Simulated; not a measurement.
Entries from a set of simulations; values are calculated unless marked as measured. Some values are withheld and marked by numbers in brackets.

## Phonon-limited resistivity of Dy (P6_3/mmc)

Symmetry: P6_3/mmc, No. 194, hexagonal system. Conventional cell: a = 3.612 Å, b = 3.612 Å, c = 5.601 Å, α = 90.00°, β = 90.00°, γ = 120.00°. Nearest to Dy lie 12 Dy at 3.49 to 3.61 Å.

```
method                                          : DFT PBE, scalar-relativistic, plane waves, norm-conserving pseudopotentials, 4f of the trivalent lanthanide in the core
program                                         : unnamed code
settings of one run                             : cutoff 625.862 eV, 18×18×9 k-mesh, Methfessel-Paxton occupations, smearing width 0.2 eV, 36×36×20 scattering mesh, 6×6×3 q-mesh
cost                                            : 6 runs, 7.2 min in all on 1 × NVIDIA GB200 with 16 threads of Arm Neoverse V2, shared host (the runs of this entry)
notes                                           : This run has no spin polarisation, although Dy can carry a moment. At 800 K the mean free path from ρℓ/ρ falls to about 0.66 nm in the direction where it is shortest, a few atomic spacings, where real metals begin to saturate below the Boltzmann values. In the run quoted no mode is imaginary at the wavevectors of the 6×6×3 mesh; wavevectors off that mesh are interpolated. Only scattering by harmonic phonons counts; impurities, grain boundaries and thermal expansion are left out.
run                                             : PBE, q 6×6×3, k 18×18×9, scattering 36×36×20
coupling constant λ                             : [1]
log mean phonon energy ħω_log                   : 7.81 meV
states at the Fermi level                       : 1.87 states/eV/spin/cell
resistivity at 300 K                            : 69.2, 69.2, 33.4 μΩ cm (xx, yy, zz)
Drude plasma energy                             : 3.75, 3.75, 5.40 eV (xx, yy, zz)
resistivity times mean free path                : 13.2, 13.2, 6.17 × 10⁻¹⁶ Ω m² (xx, yy, zz)
Hall coefficient at 300 K                       : -1.3, -1.3, -33 (field along x, y, z) × 10⁻¹¹ m³/C
change between its two finest scattering meshes : λ 2 %, resistivity at 300 K 3 %
time of that run                                : 5.2 min
```

Fill in the bracketed values.

[1] coupling constant λ (Dy (P6_3/mmc)): 0.78. On the last rung that gave a resistivity at the base settings (q 6×6×3, k 18×18×9, scattering 36×36×20), Dy (P6_3/mmc) has λ = 0.78 and a phonon-limited resistivity of 57.3 μΩ cm at 300 K.

[Logs are printed without paths, hosts, clocks, repeated set-up lines and the standing remarks that a program may print on its own settings, such as how far it seeks lower states.]

[Hosts, paths, dates, database ids (printed as entryN), source tags and the programs' standing remarks are cut or masked in the printed files.]
